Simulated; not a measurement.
# The GaAs/GaP superlattice along [001]: levels across the interface, part 4 of 5

How do the two sides of the GaAs/GaP superlattice along [001] line up?

DFT, PBE, plane-wave PAW, default files, scalar-relativistic.

So far, gap on the k-mesh (eV): step 3 (layer-resolved bands, DOS and potential) 0.879.

### Step 4. Core holes

System of this step: Ga2AsP. The cell holds 64 atoms: 32 Ga, 16 As and 16 P. Its edges and angles: a = 7.708 Å, b = 7.708 Å, c = 23.050 Å, α = 90.0°, β = 90.0°, γ = 90.0°. It derives from GaAs and GaP. How the cell was made: superlattice; lower half GaAs; upper half GaP; 8 atomic planes a side; in-plane lattice 5.4505 Å as the cubic edge. The structure's axis is c.

XPS shifts tell sites apart. Each chosen atom gets a core hole in a self-consistent pass of its own, in a cell repeated 2×2×1 to part the hole from its images.

input.yaml reads:

```yaml
crystal:
  lattice:
    - [7.7081710218, 0.0, 0.0]
    - [0.0, 7.7081710218, 0.0]
    - [0.0, 0.0, 23.0504919415]
  atoms:
    - { symbol: Ga, position: [0.0, 0.0, 0.0001847792] }
    - { symbol: Ga, position: [0.0, 0.5, 0.0001847792] }
    - { symbol: Ga, position: [0.5, 0.0, 0.0001847792] }
    - { symbol: Ga, position: [0.5, 0.5, 0.0001847792] }
    - { symbol: As, position: [0.25, 0.0, 0.0650300912] }
    - { symbol: As, position: [0.25, 0.5, 0.0650300912] }
    - { symbol: As, position: [0.75, 0.0, 0.0650300912] }
    - { symbol: As, position: [0.75, 0.5, 0.0650300912] }
    - { symbol: Ga, position: [0.25, 0.25, 0.1297577166] }
    - { symbol: Ga, position: [0.25, 0.75, 0.1297577166] }
    - { symbol: Ga, position: [0.75, 0.25, 0.1297577166] }
    - { symbol: Ga, position: [0.75, 0.75, 0.1297577166] }
    - { symbol: As_h, position: [0.0, 0.25, 0.194584787] }
    - { symbol: As, position: [0.0, 0.75, 0.194584787] }
    - { symbol: As, position: [0.5, 0.25, 0.194584787] }
    - { symbol: As, position: [0.5, 0.75, 0.194584787] }
    - { symbol: Ga_h, position: [0.0, 0.0, 0.2594176057] }
    - { symbol: Ga, position: [0.0, 0.5, 0.2594176057] }
    - { symbol: Ga, position: [0.5, 0.0, 0.2594176057] }
    - { symbol: Ga, position: [0.5, 0.5, 0.2594176057] }
    - { symbol: As, position: [0.25, 0.0, 0.3242504243] }
    - { symbol: As, position: [0.25, 0.5, 0.3242504243] }
    - { symbol: As, position: [0.75, 0.0, 0.3242504243] }
    - { symbol: As, position: [0.75, 0.5, 0.3242504243] }
    - { symbol: Ga, position: [0.25, 0.25, 0.3890774947] }
    - { symbol: Ga, position: [0.25, 0.75, 0.3890774947] }
    - { symbol: Ga, position: [0.75, 0.25, 0.3890774947] }
    - { symbol: Ga, position: [0.75, 0.75, 0.3890774947] }
    - { symbol: As, position: [0.0, 0.25, 0.4538051201] }
    - { symbol: As, position: [0.0, 0.75, 0.4538051201] }
    - { symbol: As, position: [0.5, 0.25, 0.4538051201] }
    - { symbol: As, position: [0.5, 0.75, 0.4538051201] }
    - { symbol: Ga, position: [0.0, 0.0, 0.5186504321] }
    - { symbol: Ga, position: [0.0, 0.5, 0.5186504321] }
    - { symbol: Ga, position: [0.5, 0.0, 0.5186504321] }
    - { symbol: Ga, position: [0.5, 0.5, 0.5186504321] }
    - { symbol: P, position: [0.25, 0.0, 0.5788018764] }
    - { symbol: P, position: [0.25, 0.5, 0.5788018764] }
    - { symbol: P, position: [0.75, 0.0, 0.5788018764] }
    - { symbol: P, position: [0.75, 0.5, 0.5788018764] }
    - { symbol: Ga, position: [0.25, 0.25, 0.6390654942] }
    - { symbol: Ga, position: [0.25, 0.75, 0.6390654942] }
    - { symbol: Ga, position: [0.75, 0.25, 0.6390654942] }
    - { symbol: Ga, position: [0.75, 0.75, 0.6390654942] }
    - { symbol: P_h, position: [0.0, 0.25, 0.699242878] }
    - { symbol: P, position: [0.0, 0.75, 0.699242878] }
    - { symbol: P, position: [0.5, 0.25, 0.699242878] }
    - { symbol: P, position: [0.5, 0.75, 0.699242878] }
    - { symbol: Ga_h, position: [0.0, 0.0, 0.7594176057] }
    - { symbol: Ga, position: [0.0, 0.5, 0.7594176057] }
    - { symbol: Ga, position: [0.5, 0.0, 0.7594176057] }
    - { symbol: Ga, position: [0.5, 0.5, 0.7594176057] }
    - { symbol: P, position: [0.25, 0.0, 0.8195923333] }
    - { symbol: P, position: [0.25, 0.5, 0.8195923333] }
    - { symbol: P, position: [0.75, 0.0, 0.8195923333] }
    - { symbol: P, position: [0.75, 0.5, 0.8195923333] }
    - { symbol: Ga, position: [0.25, 0.25, 0.8797697172] }
    - { symbol: Ga, position: [0.25, 0.75, 0.8797697172] }
    - { symbol: Ga, position: [0.75, 0.25, 0.8797697172] }
    - { symbol: Ga, position: [0.75, 0.75, 0.8797697172] }
    - { symbol: P, position: [0.0, 0.25, 0.9400333349] }
    - { symbol: P, position: [0.0, 0.75, 0.9400333349] }
    - { symbol: P, position: [0.5, 0.25, 0.9400333349] }
    - { symbol: P, position: [0.5, 0.75, 0.9400333349] }
kpoints:
  mp_grid: { grid: [4, 4, 1] }
scf:
  occupations: { method: fermi_dirac, width: 0.02 }
  n_extra_bands: 16
hamiltonian:
  xc: pbe
  pseudopotentials: { kind: paw }
output:
  forces: true
  core_levels:
    shells: { P_h: "2p", Ga_h: "2p", As_h: "3d" }
    counted_from: conduction_bottom
    add_spin: false
```

Command:

```bash
$ dft run input.yaml --threads 4 --pin off --max-ram 12288MiB --backend cpu --events-out ev --progress --plain --runs-dir out
```

Numbers of over 12 decimals in the logs are rounded to 6 here.

Output:

```text
[...]
Crystal: 64 atoms, lattice volume = 1369.566 Å³
Basis set: ecut = 420 eV, 26737 PW (Γ), exchange–correlation on 108×108×320 points (8 copies of the dense FFT grid, shifted against one another)
Bands: 384, of which v1, the nominal top of the filled ones, is band 368 counted from 1 (367 counted from 0)
Symmetry: 2 space group operations
[...]
k-points: 9 of 16 (time reversal used)
[...]
SCF iter   1: F=—  HF=-210869.149863 eV  |F-HF|=—  |Δ(HF+E_count)|=         —  Δρ=1.42e-3  dr2=8.46e-2  ethr=1.77e-3  ⟨swp⟩=7.0  Hψ=14022  notcnv=0
[...]
SCF iter   8: F=-210869.085355 eV  HF=-210869.085355 eV  |F-HF|=1.24e-7  |Δ(HF+E_count)|=   1.08e-6  Δρ=2.80e-6  dr2=7.67e-8  ethr=1.36e-11  ⟨swp⟩=7.8  Hψ=18614  notcnv=0
SCF 1 converged in 8 iterations: F = -210869.085355 eV  dr2 = 7.67e-8
[...]
── core hole 1/4: 3d of As_h 12 ──
── 3d of As_h 12: 41.779 eV over the cell without the hole, in 12 iterations ──
── core hole 2/4: 2p of Ga_h 16 ──
── 2p of Ga_h 16: 1122.312 eV over the cell without the hole, in 13 iterations ──
── core hole 3/4: 2p of P_h 44 ──
── 2p of P_h 44: 129.811 eV over the cell without the hole, in 17 iterations ──
── core hole 4/4: 2p of Ga_h 48 ──
── 2p of Ga_h 48: 1122.448 eV over the cell without the hole, in 12 iterations ──
SCF converged after 8 iterations
Free energy (F): -210869.085355 eV
[...]
Internal energy: -210869.085355 eV  (E = F + TS)
E sigma→0 (E₀):  -210869.085355 eV
Fermi energy:    8.338396 eV
[...]
--- Forces (eV/Å), atoms counted from 1 ---
  atom   1  Ga      -0.00000000    -0.00000004    -0.00525185
  atom   2  Ga      -0.00000000    -0.00000010    -0.00525176
  atom   3  Ga      -0.00000000    -0.00000013    -0.00525183
  atom   4  Ga      -0.00000000    -0.00000002    -0.00525184
  atom   5  As      -0.00000003    -0.00000000     0.00025447
  atom   6  As       0.00000000    -0.00000001     0.00025447
  atom   7  As       0.00000003    -0.00000000     0.00025447
  atom   8  As      -0.00000000    -0.00000001     0.00025447
  atom   9  Ga      -0.00000001    -0.00000007    -0.00153905
  atom  10  Ga      -0.00000001     0.00000000    -0.00153889
  atom  11  Ga       0.00000001    -0.00000007    -0.00153905
  atom  12  Ga       0.00000001     0.00000000    -0.00153889
  atom  13  As_h     0.00000000    -0.00000004     0.00058663
  atom  14  As       0.00000000    -0.00000002     0.00058660
  atom  15  As       0.00000000    -0.00000004     0.00058667
  atom  16  As       0.00000000    -0.00000004     0.00058661
  atom  17  Ga_h     0.00000000     0.00000009     0.00000020
  atom  18  Ga       0.00000000     0.00000000     0.00000033
  atom  19  Ga       0.00000000     0.00000010     0.00000027
  atom  20  Ga       0.00000000     0.00000004     0.00000033
  atom  21  As      -0.00000001     0.00000006    -0.00058713
  atom  22  As      -0.00000001    -0.00000000    -0.00058708
  atom  23  As       0.00000001     0.00000006    -0.00058713
  atom  24  As       0.00000001    -0.00000000    -0.00058708
  atom  25  Ga       0.00000006    -0.00000012     0.00153927
  atom  26  Ga      -0.00000007     0.00000002     0.00153951
  atom  27  Ga      -0.00000006    -0.00000012     0.00153927
  atom  28  Ga       0.00000007     0.00000002     0.00153951
  atom  29  As      -0.00000000    -0.00000004    -0.00025483
  atom  30  As      -0.00000000     0.00000004    -0.00025481
  atom  31  As      -0.00000000     0.00000001    -0.00025485
  atom  32  As      -0.00000000     0.00000000    -0.00025476
  atom  33  Ga       0.00000000    -0.00000010     0.00525181
  atom  34  Ga       0.00000000     0.00000014     0.00525201
  atom  35  Ga       0.00000000    -0.00000011     0.00525180
  atom  36  Ga       0.00000000     0.00000007     0.00525202
  atom  37  P       -0.00000005     0.00000011     0.00017358
  atom  38  P        0.00000002    -0.00000003     0.00017354
  atom  39  P        0.00000005     0.00000011     0.00017358
  atom  40  P       -0.00000002    -0.00000003     0.00017354
  atom  41  Ga      -0.00000008    -0.00000005     0.00160733
  atom  42  Ga      -0.00000001    -0.00000004     0.00160752
[...]
atom  45  P_h     -0.00000000    -0.00000012    -0.00056364
[...]
atom  49  Ga_h    -0.00000000     0.00000005    -0.00000046
[...]
atom  53  P       -0.00000002     0.00000012     0.00056461
  atom  54  P        0.00000001    -0.00000012     0.00056461
  atom  55  P        0.00000002     0.00000012     0.00056461
  atom  56  P       -0.00000001    -0.00000012     0.00056461
  atom  57  Ga       0.00000004     0.00000003    -0.00160800
  atom  58  Ga       0.00000001     0.00000005    -0.00160777
  atom  59  Ga      -0.00000004     0.00000003    -0.00160800
  atom  60  Ga      -0.00000001     0.00000005    -0.00160777
  atom  61  P       -0.00000000    -0.00000008    -0.00017325
  atom  62  P       -0.00000000     0.00000005    -0.00017317
  atom  63  P       -0.00000000    -0.00000002    -0.00017323
  atom  64  P       -0.00000000    -0.00000003    -0.00017316
  max |Σ_I F_I| component: 2.37e-6 eV/Å
--- Band table (eV; the first three rows and the last of 9) ---
  k-point 0: bands = [... 364 lower, 7.2408, 7.4258, 7.8869, 7.8869, 8.7689, 8.9218, 8.9218, 8.9220, ... 12 higher]
  k-point 1: bands = [... 364 lower, 7.2447, 7.2645, 7.4807, 7.8562, 9.3472, 9.3590, 9.3617, 9.3671, ... 12 higher]
  k-point 2: bands = [... 364 lower, 7.2949, 7.2949, 7.7368, 7.7368, 9.4119, 9.4119, 9.4201, 9.4201, ... 12 higher]
  k-point 8: bands = [... 364 lower, 6.4014, 6.4014, 6.4014, 6.4014, 9.6168, 9.6168, 9.6168, 9.6168, ... 12 higher]
--- Core levels from the conduction bottom, as differences alone (as output.core_levels.counted_from types it; a hole's nearest image at 7.7 Å) ---
  the holes have no spin, as output.core_levels.add_spin types it
  atom         alike  shell      binding/eV   shift/eV difference/eV images/eV   SCF
  As_h 12          1     3d               –     +0.000        41.779         –    12
  Ga_h 16          1     2p               –     +0.000      1122.312         –    13
  P_h 44           1     2p               –     +0.000       129.811         –    17
  Ga_h 48          1     2p               –     +0.136      1122.448         –    12
  the dataset of As_h with a 3d hole: scattering error 0.004 eV; free atom: scalar-relativistic, large and small components
  the two lines of As_h's 3d: 3d3/2 +0.411 eV and 3d5/2 -0.274 eV off its levels, 2 : 3 in strength
  the dataset of Ga_h with a 2p hole: scattering error 0.006 eV; free atom: scalar-relativistic, large and small components
  the two lines of Ga_h's 2p: 2p1/2 +18.051 eV and 2p3/2 -9.026 eV off its levels, 1 : 2 in strength
  the dataset of P_h with a 2p hole: scattering error 0.002 eV (0.000 eV in the local channel); free atom: scalar-relativistic, large and small components
  the two lines of P_h's 2p: 2p1/2 +0.581 eV and 2p3/2 -0.291 eV off its levels, 1 : 2 in strength
```

Run time: 31 min. Hardware: 4 threads of Arm Neoverse V1, shared host; peak memory 9.6 GiB.

Numbers from this step:

```
free energy         : -210869.0854 eV
Fermi energy        : 8.338 eV
symmetry operations : 2
gap on the k-mesh   : 0.8820 eV
```

Each level is the free energy with the hole less that without it. The electron stays in the lowest empty state, so these are excitation energies, not binding energies. The hole's nearest image is 7.7 Å away, and the holes carry no spin, so absolute levels are rough.

```csv
atom,region,shell,level (eV),shift (eV),"potential at nucleus, shift (V)",j lines (eV),doubts
As13,GaAs middle,3d,41.78,-,+0.00,42.19 / 41.50,-
Ga17,GaAs middle,2p,1122.31,-0.14,-0.09,1140.36 / 1113.29,-
P45,GaP middle,2p,129.81,-,+0.00,130.39 / 129.52,-
Ga49,GaP middle,2p,1122.45,+0.00,+0.00,1140.50 / 1113.42,-
```

Levels of p, d and f shells are means over their two j lines, weighted by degeneracy; the splitting comes from the atom's own solve. Shifts count from the last listed atom of each element. With the electron kept in the cell, its attraction to the hole differs by site and enters these shifts. A higher potential at the nucleus binds core electrons more tightly, so that column is a rough initial-state shift.

The Ga 2p3/2 lines of the listed atoms alone (other atoms of the cell aren't counted), as Gaussians 0.8 eV wide, no depth weighting. The intensity by Ga 2p3/2 level; read off at these points:

```
Ga 2p3/2 level (eV)  intensity (%)
            1111.80        0.00415
            1111.90         0.0147
            1112.00         0.0475
            1112.10          0.141
            1112.20          0.388
            1112.30          0.975
            1112.40           2.25
            1112.50           4.79
            1112.60           9.37
            1112.70           16.9
            1112.80           27.9
            1112.90           42.4
            1113.00           59.4
            1113.10           76.5
            1113.20           90.6
            1113.30           98.8
            1113.36            100
            1113.40           99.1
            1113.50           91.5
            1113.60           77.8
            1113.70           60.8
            1113.80           43.8
            1113.90           29.0
            1114.00           17.6
            1114.10           9.88
            1114.20           5.08
            1114.30           2.41
            1114.40           1.05
            1114.50          0.420
            1114.60          0.155
            1114.70         0.0521
            1114.80         0.0162
            1114.90        0.00463
```

[end of part 4 of 5]

[Logs are printed without paths, hosts, clocks, repeated set-up lines and the standing remarks that a program may print on its own settings, such as how far it seeks lower states.]

[Hosts, paths, dates, database ids (printed as entryN), source tags and the programs' standing remarks are cut or masked in the printed files.]

[Maps of the electrostatic potential energy from the program leave out the sawtooth potential of an applied field or a dipole correction, so their vacuum need not be flat; work functions include it.]
